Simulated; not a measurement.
**Charge state −1 of H_S in ZnS (F-43m)**

How does the lattice of ZnS (F-43m) respond to H_S at charge −1, and which states lie at the filling edge? The model is a cell of 54 host atoms with 1 S taken out and 1 H put in.

Main program and level: unnamed code; plane-wave PAW DFT, r2SCAN; relaxation and single points of a defect supercell at fixed charge in a uniform background.

## 1. Set-up

The cell holds 54 atoms: 27 Zn, 26 S and 1 H. Its edges and angles: a = 11.435 Å, b = 11.435 Å, c = 11.435 Å, α = 60.0°, β = 60.0°, γ = 60.0°. It derives from ZnS (space group F-43m). Nearest the centre at fractional (0.250, 0.583, 0.583): H10 at 0.00 Å, Zn35 at 2.33 Å, Zn17 at 2.33 Å, Zn29 at 2.33 Å, Zn33 at 2.33 Å, S16 at 3.81 Å, S12 at 3.81 Å, S52 at 3.81 Å. The cell carries charge −1.

As a file:

```xyz
54
Lattice="0.0000 8.0855 8.0855 8.0855 0.0000 8.0855 8.0855 8.0855 0.0000" Properties=species:S:1:pos:R:3 pbc="T T T"
Zn    0.0000    0.0000    0.0000
S     4.0427    4.0427    4.0427
Zn    2.6952    2.6952    0.0000
S     6.7379    6.7379    4.0427
Zn    5.3903    5.3903    0.0000
S     9.4331    9.4331    4.0427
Zn    2.6952    0.0000    2.6952
S     6.7379    4.0427    6.7379
Zn    5.3903    2.6952    2.6952
H     9.4331    6.7379    6.7379
Zn    8.0855    5.3903    2.6952
S    12.1282    9.4331    6.7379
Zn    5.3903    0.0000    5.3903
S     9.4331    4.0427    9.4331
Zn    8.0855    2.6952    5.3903
S    12.1282    6.7379    9.4331
Zn   10.7806    5.3903    5.3903
S    14.8234    9.4331    9.4331
Zn    0.0000    2.6952    2.6952
S     4.0427    6.7379    6.7379
Zn    2.6952    5.3903    2.6952
S     6.7379    9.4331    6.7379
Zn    5.3903    8.0855    2.6952
S     9.4331   12.1282    6.7379
Zn    2.6952    2.6952    5.3903
S     6.7379    6.7379    9.4331
Zn    5.3903    5.3903    5.3903
S     9.4331    9.4331    9.4331
Zn    8.0855    8.0855    5.3903
S    12.1282   12.1282    9.4331
Zn    5.3903    2.6952    8.0855
S     9.4331    6.7379   12.1282
Zn    8.0855    5.3903    8.0855
S    12.1282    9.4331   12.1282
Zn   10.7806    8.0855    8.0855
S    14.8234   12.1282   12.1282
Zn    0.0000    5.3903    5.3903
S     4.0427    9.4331    9.4331
Zn    2.6952    8.0855    5.3903
S     6.7379   12.1282    9.4331
Zn    5.3903   10.7806    5.3903
S     9.4331   14.8234    9.4331
Zn    2.6952    5.3903    8.0855
S     6.7379    9.4331   12.1282
Zn    5.3903    8.0855    8.0855
S     9.4331   12.1282   12.1282
Zn    8.0855   10.7806    8.0855
S    12.1282   14.8234   12.1282
Zn    5.3903    5.3903   10.7806
S     9.4331    9.4331   14.8234
Zn    8.0855    8.0855   10.7806
S    12.1282   12.1282   14.8234
Zn   10.7806   10.7806   10.7806
S    14.8234   14.8234   14.8234
```

Screening for the image-charge correction: ε∞ = 6.09, ε0 = 9.21, computed on the host (DFPT, PBEsol, on the r2SCAN cell), and a cell off the functional's own equilibrium shifts the ionic part.

The cell's shortest repeat is 11.4 Å.

## 2. Relaxation, r2SCAN

Each atom starts 0.05 Å or so off its site in a random direction: a symmetric start keeps its symmetry, and would miss off-centre moves and Jahn–Teller distortions. Forces are taken at one point at (¼, ¼, ¼). The cell holds 1 electron more than the neutral one, with a uniform background that keeps it neutral on the whole.

Contents of qm1.relax/input.yaml:

```yaml
crystal:
  lattice:
    - [0.0, 2.69516123, 2.69516123]
    - [2.69516123, 0.0, 2.69516123]
    - [2.69516123, 2.69516123, 0.0]
  atoms:
    - { symbol: Zn, position: [0.0, 0.0, 0.0] }
    - { symbol: S, position: [0.75, 0.75, 0.75] }
  supercell: [3, 3, 3]
  defects: [{ substitution: { at: 9, symbol: H } }]
total_charge: -1
basis:
  ecutwfc: 500
  xc_grid: 2
hamiltonian:
  xc: r2scan
  pseudopotentials: { kind: paw, paw: { folder: soft_1 } }
kpoints:
  mp_grid: { grid: [1, 1, 1], shift: [0.25, 0.25, 0.25] }
scf:
  occupations: { method: fixed }
  max_iter: 80
output:
  forces: true
  charged_corrections: { epsilon: 6.09, static_epsilon: 9.21 }
relax:
  f_tol: 0.02
  max_steps: 80
  random_displacement: { amplitude: 0.05, seed: 5277 }
checkpoint:
  write: "../qm1.relax.run"
  compress: false
  write_wavefunctions: true
  write_every: 100000
```

Command:

```sh
dft run input.yaml --threads 4 --pin off --max-ram 15073MiB --backend cpu --events-out ev --progress --plain --runs-dir out
```

Numbers of over 12 decimals in the logs are rounded to 6 here.

Log:

```text
[... repeated set-up lines and file paths are left out, and long positions are rounded to six places ...]
Engine: dft, aarch64-unknown-linux-gnu
Pseudopotentials: kind: paw
Pseudopotential: Zn, paw, valence charge 12, recommended cutoff 500 eV (meta_gga), soft_1/Zn.paw
Pseudopotential: S, paw, valence charge 6, recommended cutoff 500 eV (meta_gga), soft_1/S.paw
Pseudopotential: H, paw, valence charge 1, recommended cutoff 500 eV (meta_gga), soft_1/H.paw
Functional definition: r2SCAN
  parameter k0 = 0.174
  parameter k1 = 0.065
  parameter a1 = 4.9479
  exchange = r2scan_x(k0 = k0, k1 = k1, a1 = a1)
  correlation = r2scan_c
Crystal: 54 atoms, lattice volume = 1057.178 Å³
Basis set: ecut = 500 eV, 26813 PW (Γ), exchange–correlation on 180×180×180 points (8 copies of the dense FFT grid, shifted against one another)
Bands: 295, of which v1, the nominal top of the filled ones, is band 241 counted from 1 (240 counted from 0)
Symmetry: 1 space group operations
k-points: 1
Non-local potential: Zn, projectors of the file, l = 0: 2, l = 1: 2, l = 2: 3, l = 3: 1
Non-local potential: S, projectors of the file, l = 0: 2, l = 1: 2, l = 2: 1
Non-local potential: H, projectors of the file, l = 0: 2, l = 1: 1
PAW form: soft (Blöchl's): semilocal exchange-correlation on the pseudo side does not see the compensation charge
PAW frozen core: Zn, regenerated for the run's functional (the file was generated under x = pbe(κ = 0.804, μ = 0.219515), c = pbe(β = 0.066725))
PAW frozen core: S, regenerated for the run's functional (the file was generated under x = pbe(κ = 0.804, μ = 0.219515), c = pbe(β = 0.066725))
PAW one-centre angular grid: Zn, 590 points (default); XC on 160 Gauss nodes
PAW one-centre angular grid: S, 302 points (default); XC on 160 Gauss nodes
PAW one-centre angular grid: H, 302 points (default); XC on 160 Gauss nodes
Initial density: superposition of atomic densities (chi_scale 0.1, normalization cell, long waves kept (reshape's long-wave potential 0.16 eV rms))
Initial wavefunctions: pseudopotential atomic-orbital guess
Functional: x = r2scan, c = r2scan; τ floored in thin density (d = 2e-4 eV/Å³)
iter 1 solved again at ethr=3.05e-3 eV; its pass at ethr=3.10e-3 eV (dr2=1.47e1 eV) is discarded
SCF iter   1: F=—  HF=-113397.526383 eV  |F-HF|=—  |Δ(HF+E_count)|=         —  Δρ=4.53e-2  dr2=1.48e1  dr2_τ=4.08e-1  ethr=3.05e-3  ⟨swp⟩=1.0  Hψ=1399  notcnv=0  defer=49
preconditioner: auto → Resta (q_TF=auto, 2.394 Å⁻¹)  ε∞=5.6  [insulator: Δε(μ)=0.489 eV  Ē_g=11.663 eV  n_scr=258 (ndim 8)  ℏωp=25.1 eV  f_vac=0.001  ε∞_Penn≈5.6]
SCF iter   2: F=—  HF=-113396.710994 eV  |F-HF|=—  |Δ(HF+E_count)|=   8.15e-1  Δρ=1.84e-2  dr2=3.11e0  dr2_τ=3.35e-2  ethr=3.05e-3  ⟨swp⟩=2.0  Hψ=464  notcnv=0  defer=52
SCF iter   3: F=—  HF=-113396.985028 eV  |F-HF|=—  |Δ(HF+E_count)|=   2.74e-1  Δρ=1.24e-2  dr2=9.72e-1  dr2_τ=1.23e-2  ethr=6.45e-4  ⟨swp⟩=2.0  Hψ=540  notcnv=0  defer=52
SCF iter   4: F=—  HF=-113396.839122 eV  |F-HF|=—  |Δ(HF+E_count)|=   1.46e-1  Δρ=2.99e-3  dr2=7.14e-2  dr2_τ=1.36e-3  ethr=2.02e-4  ⟨swp⟩=2.0  Hψ=463  notcnv=0  defer=52
SCF iter   5: F=—  HF=-113396.858492 eV  |F-HF|=—  |Δ(HF+E_count)|=   1.94e-2  Δρ=7.87e-4  dr2=6.17e-3  dr2_τ=1.61e-4  ethr=1.48e-5  ⟨swp⟩=4.0  Hψ=490  notcnv=0  defer=52
SCF iter   6: F=—  HF=-113396.861516 eV  |F-HF|=—  |Δ(HF+E_count)|=   3.02e-3  Δρ=7.50e-4  dr2=4.03e-3  dr2_τ=3.51e-5  ethr=1.28e-6  ⟨swp⟩=3.0  Hψ=516  notcnv=0  defer=52
SCF iter   7: F=—  HF=-113396.859803 eV  |F-HF|=—  |Δ(HF+E_count)|=   1.71e-3  Δρ=1.71e-4  dr2=2.66e-4  dr2_τ=3.29e-6  ethr=8.35e-7  ⟨swp⟩=2.0  Hψ=461  notcnv=0  defer=52
SCF iter   8: F=—  HF=-113396.859942 eV  |F-HF|=—  |Δ(HF+E_count)|=   1.39e-4  Δρ=4.72e-5  dr2=2.85e-5  dr2_τ=6.11e-7  ethr=5.53e-8  ⟨swp⟩=3.0  Hψ=486  notcnv=0  defer=52
SCF iter   9: F=-113396.859939 eV  HF=-113396.859949 eV  |F-HF|=1.03e-5  |Δ(HF+E_count)|=   7.06e-6  Δρ=3.66e-5  dr2=6.84e-6  dr2_τ=8.01e-8  ethr=2.07e-9  ⟨swp⟩=5.0  Hψ=1236  notcnv=0
SCF 1 converged in 9 iterations: F = -113396.859939 eV  dr2 = 6.84e-6
  greatest PAW one-centre occupation: 0.984 electrons in one spin orbital (limit 2), on the Zn atom at site 16 (counted from 0), in its partial waves of l = 2
relax step   1: F+E_penalty+E_count = -113396.85993886 eV  Δ(F+E_penalty+E_count) = +0.000e0 eV  max|allowed force component| = 7.924e-1 eV/Å  Δτ_max = 0.0000 Å  (9 SCF iters, dr2 threshold 1.00e-5 eV, accepted)
[... the SCF cycles and remarks between the steps are left out from here to the last step ...]
relax step   2: F+E_penalty+E_count = -113397.60954618 eV  Δ(F+E_penalty+E_count) = -7.496e-1 eV  max|allowed force component| = 9.241e-1 eV/Å  Δτ_max = 0.1989 Å  (7 SCF iters, dr2 threshold 3.92e-5 eV, accepted)
relax step   3: F+E_penalty+E_count = -113398.17933323 eV  Δ(F+E_penalty+E_count) = -5.698e-1 eV  max|allowed force component| = 8.879e-1 eV/Å  Δτ_max = 0.1951 Å  (6 SCF iters, dr2 threshold 5.34e-5 eV, accepted)
relax step   4: F+E_penalty+E_count = -113398.45172178 eV  Δ(F+E_penalty+E_count) = -2.724e-1 eV  max|allowed force component| = 8.944e-1 eV/Å  Δτ_max = 0.1951 Å  (6 SCF iters, dr2 threshold 1.00e-4 eV, accepted)
relax step   5: F+E_penalty+E_count = -113398.91046295 eV  Δ(F+E_penalty+E_count) = -4.587e-1 eV  max|allowed force component| = 5.035e-1 eV/Å  Δτ_max = 0.1947 Å  (6 SCF iters, dr2 threshold 1.00e-4 eV, accepted)
relax step   6: F+E_penalty+E_count = -113399.24203472 eV  Δ(F+E_penalty+E_count) = -3.316e-1 eV  max|allowed force component| = 2.236e-1 eV/Å  Δτ_max = 0.1938 Å  (6 SCF iters, dr2 threshold 8.03e-5 eV, accepted)
relax step   7: F+E_penalty+E_count = -113399.29633483 eV  Δ(F+E_penalty+E_count) = -5.430e-2 eV  max|allowed force component| = 2.197e-1 eV/Å  Δτ_max = 0.1375 Å  (7 SCF iters, dr2 threshold 9.85e-6 eV, accepted)
relax step   8: F+E_penalty+E_count = -113399.34719863 eV  Δ(F+E_penalty+E_count) = -5.086e-2 eV  max|allowed force component| = 2.011e-1 eV/Å  Δτ_max = 0.2000 Å  (7 SCF iters, dr2 threshold 9.52e-6 eV, accepted)
relax step   9: F+E_penalty+E_count = -113399.40841163 eV  Δ(F+E_penalty+E_count) = -6.121e-2 eV  max|allowed force component| = 1.904e-1 eV/Å  Δτ_max = 0.1970 Å  (6 SCF iters, dr2 threshold 3.39e-5 eV, accepted)
relax step  10: F+E_penalty+E_count = -113399.48753468 eV  Δ(F+E_penalty+E_count) = -7.912e-2 eV  max|allowed force component| = 1.867e-1 eV/Å  Δτ_max = 0.1964 Å  (6 SCF iters, dr2 threshold 3.04e-5 eV, accepted)
relax step  11: F+E_penalty+E_count = -113399.56594224 eV  Δ(F+E_penalty+E_count) = -7.841e-2 eV  max|allowed force component| = 1.806e-1 eV/Å  Δτ_max = 0.1954 Å  (6 SCF iters, dr2 threshold 3.12e-5 eV, accepted)
relax step  12: F+E_penalty+E_count = -113399.60016401 eV  Δ(F+E_penalty+E_count) = -3.422e-2 eV  max|allowed force component| = 1.127e-1 eV/Å  Δτ_max = 0.1954 Å  (6 SCF iters, dr2 threshold 3.05e-5 eV, accepted)
relax step  13: F+E_penalty+E_count = -113399.60928381 eV  Δ(F+E_penalty+E_count) = -9.120e-3 eV  max|allowed force component| = 9.945e-2 eV/Å  Δτ_max = 0.1223 Å  (6 SCF iters, dr2 threshold 4.95e-6 eV, accepted)
relax step  14: F+E_penalty+E_count = -113399.61075728 eV  Δ(F+E_penalty+E_count) = -1.473e-3 eV  max|allowed force component| = 2.428e-1 eV/Å  Δτ_max = 0.2000 Å  (8 SCF iters, dr2 threshold 3.85e-6 eV, accepted)
relax step  15: F+E_penalty+E_count = -113399.63242215 eV  Δ(F+E_penalty+E_count) = -2.166e-2 eV  max|allowed force component| = 8.890e-2 eV/Å  Δτ_max = 0.0321 Å  (5 SCF iters, dr2 threshold 4.59e-5 eV, accepted)
relax step  16: F+E_penalty+E_count = -113399.65183393 eV  Δ(F+E_penalty+E_count) = -1.941e-2 eV  max|allowed force component| = 4.441e-2 eV/Å  Δτ_max = 0.1491 Å  (8 SCF iters, dr2 threshold 1.06e-6 eV, accepted)
relax step  17: F+E_penalty+E_count = -113399.64381116 eV  Δ(F+E_penalty+E_count) = +8.023e-3 eV  max|allowed force component| = 1.444e-1 eV/Å  Δτ_max = 0.2000 Å  (9 SCF iters, rejected (line search))
relax step  18: F+E_penalty+E_count = -113399.65800598 eV  Δ(F+E_penalty+E_count) = -6.172e-3 eV  max|allowed force component| = 2.621e-2 eV/Å  Δτ_max = 0.0500 Å  (9 SCF iters, accepted)
relax step  19: F+E_penalty+E_count = -113399.65801102 eV  Δ(F+E_penalty+E_count) = -5.044e-6 eV  max|allowed force component| = 3.231e-2 eV/Å  Δτ_max = 0.0446 Å  (9 SCF iters, accepted)
relax step  20: F+E_penalty+E_count = -113399.65890556 eV  Δ(F+E_penalty+E_count) = -8.945e-4 eV  max|allowed force component| = 2.061e-2 eV/Å  Δτ_max = 0.0433 Å  (8 SCF iters, accepted)
SCF iter   1: F=—  HF=-113399.654379 eV  |F-HF|=—  |Δ(HF+E_count)|=         —  Δρ=4.21e-4  dr2=1.21e-3  dr2_τ=4.26e-3  ethr=3.38e-6  ⟨swp⟩=6.0  Hψ=717  notcnv=0  defer=52
SCF iter   2: F=—  HF=-113399.658473 eV  |F-HF|=—  |Δ(HF+E_count)|=   4.09e-3  Δρ=2.42e-4  dr2=3.52e-4  dr2_τ=7.73e-6  ethr=2.52e-7  ⟨swp⟩=3.0  Hψ=647  notcnv=0  defer=52
SCF iter   3: F=—  HF=-113399.658518 eV  |F-HF|=—  |Δ(HF+E_count)|=   4.47e-5  Δρ=7.81e-5  dr2=4.85e-5  dr2_τ=1.21e-6  ethr=7.30e-8  ⟨swp⟩=2.0  Hψ=461  notcnv=0  defer=52
SCF iter   4: F=—  HF=-113399.659176 eV  |F-HF|=—  |Δ(HF+E_count)|=   6.58e-4  Δρ=3.54e-5  dr2=7.31e-6  dr2_τ=8.64e-8  ethr=1.01e-8  ⟨swp⟩=2.0  Hψ=461  notcnv=0  defer=49
SCF iter   5: F=—  HF=-113399.659173 eV  |F-HF|=—  |Δ(HF+E_count)|=   3.04e-6  Δρ=9.27e-6  dr2=9.25e-7  dr2_τ=1.84e-8  ethr=1.52e-9  ⟨swp⟩=2.0  Hψ=461  notcnv=0  defer=49
SCF iter   6: F=-113399.659173 eV  HF=-113399.659173 eV  |F-HF|=1.21e-8  |Δ(HF+E_count)|=   4.19e-7  Δρ=2.19e-6  dr2=6.75e-8  dr2_τ=1.39e-9  ethr=2.07e-11  ⟨swp⟩=4.0  Hψ=1267  notcnv=0
SCF 21 converged in 6 iterations: F = -113399.659173 eV  dr2 = 6.75e-8
relax step  21: F+E_penalty+E_count = -113399.65917316 eV  Δ(F+E_penalty+E_count) = -2.676e-4 eV  max|allowed force component| = 1.555e-2 eV/Å  Δτ_max = 0.0164 Å  (6 SCF iters, accepted)
NSCF: frozen V_eff on 1 k-points
the band table was solved once a step of the walk had ended and its energy, with any forces and stress, was formed, with the checks that follow a solve (1279 applications of the Hamiltonian). They found nothing against the state; [...]
iter 1 solved again at ethr=1.40e-11 eV; its pass at ethr=3.10e-3 eV (dr2=6.75e-8 eV) is discarded
SCF iter   1: F=—  HF=-113399.659173 eV  |F-HF|=—  |Δ(HF+E_count)|=         —  Δρ=2.19e-6  dr2=6.73e-8  dr2_τ=1.39e-9  ethr=1.40e-11  ⟨swp⟩=1.0  Hψ=821  notcnv=0
SCF iter   2: F=-113399.659173 eV  HF=-113399.659173 eV  |F-HF|=8.28e-9  |Δ(HF+E_count)|=   1.52e-8  Δρ=1.31e-6  dr2=3.14e-8  dr2_τ=3.04e-10  ethr=1.40e-11  ⟨swp⟩=3.0  Hψ=776  notcnv=0
SCF 22 converged in 2 iterations: F = -113399.659173 eV  dr2 = 3.14e-8
NSCF: frozen V_eff on 1 k-points
the band table was solved once a step of the walk had ended and its energy, with any forces and stress, was formed, with the checks that follow a solve (902 applications of the Hamiltonian). They found nothing against the state; [...]
SCF converged after 2 iterations
Free energy (F): -113399.659173 eV
Harris-Foulkes:  -113399.659173 eV  (|F-HF|=8.28e-9)
Internal energy: -113399.659173 eV  (E = F + TS)
E sigma→0 (E₀):  -113399.659173 eV
Fermi energy:    6.402614 eV
--- Per-component energies (eV) ---
  E_band       = -98.343109
  E_kinetic    = 6717.943855
  E_local      = -61412.074002  (includes V_loc(G=0)·N_el)
  E_nonlocal   = 23213.024209
  E_hartree    = 23486.623915
  E_xc         = -4086.110894
  E_vxc        = -3722.687103  (∫ρ·V_xc dr)
  E_paw        = -67787.107439  (= ΣΔE_a)
  E_vpaw       = -12048.656376  (= ΣTr[D̂ρ^β])
  E_aug_tail   = 0.001835  (compensation charges beyond the density's cutoff)
  E_vtau       = 180.856915  (kinetic-family band-sum trace: ∫τ·v_τ [+ j·A + Jᵃ·Aᵃ] dr)
  E_ewald      = -33524.176063
  E_core_change = -7.784590  (= ΣΔE_core)
  E_smearing   = -0.000000  (= −TS)
  E_closure    = -0.000000  (closes the sum)
  E_deformation_potential = -11.725829  (in the stress; not in F)
  Σ components = -113399.659173   (vs F -113399.659173, Δ=0.00e0)
--- Forces (eV/Å), atoms counted from 1 ---
  atom   1  Zn    -0.00115395     0.00118827     0.00177653
  atom   2  S     -0.00212860     0.00014183     0.00600226
  [... 7 atoms left out ...]
  atom  10  H     -0.01157328    -0.00009190    -0.00554001
  [... 1 atom left out ...]
  atom  12  S      0.00858313     0.00768565     0.00355916
  [... 3 atoms left out ...]
  atom  16  S     -0.01188051     0.00552607     0.00459567
  atom  17  Zn     0.00259944     0.00735050     0.00430743
  [... 10 atoms left out ...]
  atom  28  S      0.00269505    -0.01556933    -0.01454851
  atom  29  Zn     0.01153856    -0.00557329     0.00238340
  [... 3 atoms left out ...]
  atom  33  Zn     0.00396669     0.00119616     0.00283600
  [... 1 atom left out ...]
  atom  35  Zn    -0.00259201    -0.00781573     0.00345273
  [... 12 atoms left out ...]
  atom  48  S      0.00313640    -0.00363544    -0.00387228
  [... 3 atoms left out ...]
  atom  52  S     -0.00301379     0.00154704     0.00367180
  [... 2 atoms left out ...]
  max |Σ_I F_I| component: 7.14e-4 eV/Å
--- Charged-cell corrections in eV (Makov–Payne, q = -1.000 e, ε = 9.210) ---
  F (periodic)     = -113399.659173  (uncorrected; the corrections below are reported, never added to it)
  E_corr1          = +0.221642  (monopole, q²α_M/2εL)
  F Makov-Payne    = -113399.437531  (F + E_corr1; no measured alignment; for a localised charge, not one spread in a band: unchecked)
  no potential alignment in this run, which stands beside a crystal: run the host's input off dft write-host-input, and read the two finished runs by dft place-levels (neither reads a slab, a wire or a sheet, whose cell leaves a vacuum)
--- Band table (eV) ---
  k-point 0: bands = ["-8.1820", "-7.8027", "-7.6171", "-7.6136", [... 287 left out ...] "12.6257", "12.7086", "12.7604", "12.7976"]
--- Relaxed structure (21 steps of the walk, 20 accepted, 0 SCFs on fresh bases) ---
  F+E_penalty+E_count = -113399.65917316 eV   max|allowed force component| = 1.555e-2 eV/Å
  atoms:
    - { symbol: Zn, position: [-0.003834, 0.001998, -0.002856] }
    - { symbol: S, position: [0.247373, 0.245927, 0.256369] }
    [... 7 atoms left out ...]
    - { symbol: H, position: [0.333146, 0.508818, 0.667204] }
    [... 1 atom left out ...]
    - { symbol: S, position: [0.245531, 0.582519, 0.926513] }
    [... 3 atoms left out ...]
    - { symbol: S, position: [0.253375, 0.899838, 0.587598] }
    - { symbol: Zn, position: [0.053009, 0.665002, 0.605026] }
    [... 10 atoms left out ...]
    - { symbol: S, position: [0.592863, 0.582533, 0.579530] }
    - { symbol: Zn, position: [0.336129, 0.355217, 0.669894] }
    [... 3 atoms left out ...]
    - { symbol: Zn, position: [0.271429, 0.664897, 0.386855] }
    [... 1 atom left out ...]
    - { symbol: Zn, position: [0.345772, 0.640312, 0.679601] }
    [... 12 atoms left out ...]
    - { symbol: S, position: [0.922899, 0.591377, 0.892431] }
    [... 3 atoms left out ...]
    - { symbol: S, position: [0.914930, 0.918109, 0.577744] }
    [... 2 atoms left out ...]
```

Run time: 7.8 min. Hardware: 4 threads of Arm Neoverse V2, shared host; peak memory 2.8 GiB.

Relaxation path:

| step | energy less that of the first step (eV) | largest force component (eV/Å) |
| --- | --- | --- |
| 1 | 0.0000 | 0.7924 |
| 2 | -0.7496 | 0.9241 |
| 3 | -1.3194 | 0.8879 |
| 4 | -1.5918 | 0.8944 |
| 5 | -2.0505 | 0.5035 |
| 6 | -2.3821 | 0.2236 |
| 7 | -2.4364 | 0.2197 |
| 8 | -2.4873 | 0.2011 |
| 9 | -2.5485 | 0.1904 |
| 10 | -2.6276 | 0.1867 |
| 11 | -2.7060 | 0.1806 |
| 12 | -2.7402 | 0.1127 |
| 13 | -2.7493 | 0.0994 |
| 14 | -2.7508 | 0.2428 |
| 15 | -2.7725 | 0.0889 |
| 16 | -2.7919 | 0.0444 |
| 17 | -2.7839 | 0.1444 |
| 18 | -2.7981 | 0.0262 |
| 19 | -2.7981 | 0.0323 |
| 20 | -2.7990 | 0.0206 |
| 21 | -2.7992 | 0.0155 |

Relaxation step 17 was tried and not accepted.

The atoms that moved most (Å, from the sites as typed, ahead of the random displacement, the mean shift of all atoms taken out):

| atom | dx | dy | dz | length |
| --- | --- | --- | --- | --- |
| H10 | 0.079 | 1.360 | 0.078 | 1.364 |
| Zn17 | -0.509 | -0.060 | 0.423 | 0.665 |
| Zn33 | 0.421 | -0.058 | -0.507 | 0.662 |
| Zn29 | 0.206 | 0.058 | 0.207 | 0.298 |
| Zn35 | -0.106 | 0.215 | -0.105 | 0.261 |
| S48 | -0.128 | -0.136 | 0.123 | 0.224 |
| S26 | 0.122 | -0.134 | -0.127 | 0.221 |
| S16 | -0.099 | 0.071 | -0.101 | 0.158 |

The largest force component ends at 0.0155 eV/Å, within the tolerance of 0.02 eV/Å. The energy fell by 2.80 eV, counted from the randomly displaced start.

Neighbours of H10 at the end:

| atom | distance (Å) |
| --- | --- |
| Zn35 | 1.659 |
| Zn29 | 1.725 |
| S12 | 3.031 |
| S28 | 3.036 |
| Zn33 | 3.040 |
| Zn17 | 3.040 |
| S6 | 3.090 |
| S22 | 3.092 |

[end of part 1 of 2]

[Logs are printed without paths, hosts, clocks, repeated set-up lines and the standing remarks that a program may print on its own settings, such as how far it seeks lower states.]

[Hosts, paths, dates, database ids (printed as entryN), source tags and the programs' standing remarks are cut or masked in the printed files.]

[A defect's name tells the site on which it was built; relaxed atoms can leave that site.]

[For some hosts the program warned that the k-mesh of the response run may be too coarse for force constants and the static dielectric constant; such warnings are not shown here.]
